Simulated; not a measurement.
Computed results, one entry a study.

```cif
data_prsn3
_symmetry_space_group_name_H-M 'Pm-3m'
_symmetry_Int_Tables_number 221
_cell_length_a 4.7160
_cell_length_b 4.7160
_cell_length_c 4.7160
_cell_angle_alpha 90.000
_cell_angle_beta 90.000
_cell_angle_gamma 90.000
_cell_volume 104.89
loop_
_atom_site_label
_atom_site_type_symbol
_atom_site_symmetry_multiplicity
_atom_site_Wyckoff_symbol
_atom_site_fract_x
_atom_site_fract_y
_atom_site_fract_z
_atom_site_occupancy
Pr1 Pr 1 a 0.00000 0.00000 0.00000 1
Sn1 Sn 3 c 0.50000 0.50000 0.00000 1
_calc_subject 'Effective band structure of PrSn3'
_calc_method 'DFT, LDA+U, plane-wave PAW, default files, scalar-relativistic'
_calc_program 'unnamed code'
_calc_settings_of_one_run 'cutoff 420 eV, 8×8×8 k-mesh, Fermi-Dirac occupations, smearing width 0.05 eV, collinear spin, photon energies (21.2, 150, 250, 1486.7, 8047.8) eV, gaussian fwhm 0.1 eV, lorentzian fwhm at zero 0.1 eV, lorentzian slope 0.03 eV per eV, sample temperature 300 K, light unpolarised, analyser angle 90 deg from the beam (unpolarised) or the polarisation (linear), emission gaussian fwhm 0.3 eV, DOS k mesh 10×10×10, DOS method tetrahedron, spectral half width 0.2 eV, supercell matrix ([-1, 1, 1], [1, -1, 1], [1, 1, -1]), primitive lattice ([0.0, 2.358, 2.358], [2.358, 0.0, 2.358], [2.358, 2.358, 0.0]) Å, paw, starting moments 2 0 0 0 μB'
_calc_cost '2 runs, 5.2 min in all on 4 threads of Intel Xeon 6975P-C (Granite Rapids), shared host (the runs of this entry)'
_calc_notes 'In doubt: a part-filled 4f shell, where there is one, can sit in one of many states, so energies may not be the lowest and differences between runs may mislead; derivatives with an open 4f shell can jump between states, which bears on forces and vibrations. The run is spin-polarised, with a total moment of 2.06 μB a cell (absolute 2.10). The program’s warnings: filled band counts differ across k points, given moment on shells and open shell order search. At 1486.7 eV the valence spectrum has its highest listed peaks within 13 eV at 1.1 eV (mixed, Sn 5p leading), 1.9 eV (mixed, Sn 5p leading), 2.6 eV (Sn 5p), 4.7 eV (Pr 4f) and 7.4 eV (Sn 5s), and the deeper Sn 4d line at 21.4 eV is higher still (without the spin–orbit splitting that a measurement shows). Band theory can’t give the multiplets or the screened and unscreened peaks that open f shells show in photoemission, so the f part is a rough guide. Spin–orbit coupling is left out, which matters for the heavy atoms here.'
_calc_least_gap_of_the_main_run_on_its_meshes_and_path 'under 0.05 eV or none'
_calc_weight_of_the_stored_levels_near_the_edges_6_ev_each_way_at_most_held_by_levels_of_under_half_a_state '71 %, in 17.7 levels a point'
_calc_strongest_listed_peak_within_13_ev_of_the_zero_at_1486p7_ev '4.7 eV binding, mostly Pr 4f'
_calc_strongest_listed_peak_within_13_ev_of_the_zero_at_21p2_ev '2.6 eV binding, mostly Pr 5d'
_calc_pr_4f_centre_of_the_filled_part '-4.56 eV (2.1 states an atom)'
```

[Logs are printed without paths, hosts, clocks, repeated set-up lines and the standing remarks that a program may print on its own settings, such as how far it seeks lower states.]

[Hosts, paths, dates, database ids (printed as entryN), source tags and the programs' standing remarks are cut or masked in the printed files.]

[Maps of the electrostatic potential energy from the program leave out the sawtooth potential of an applied field or a dipole correction, so their vacuum need not be flat; work functions include it.]
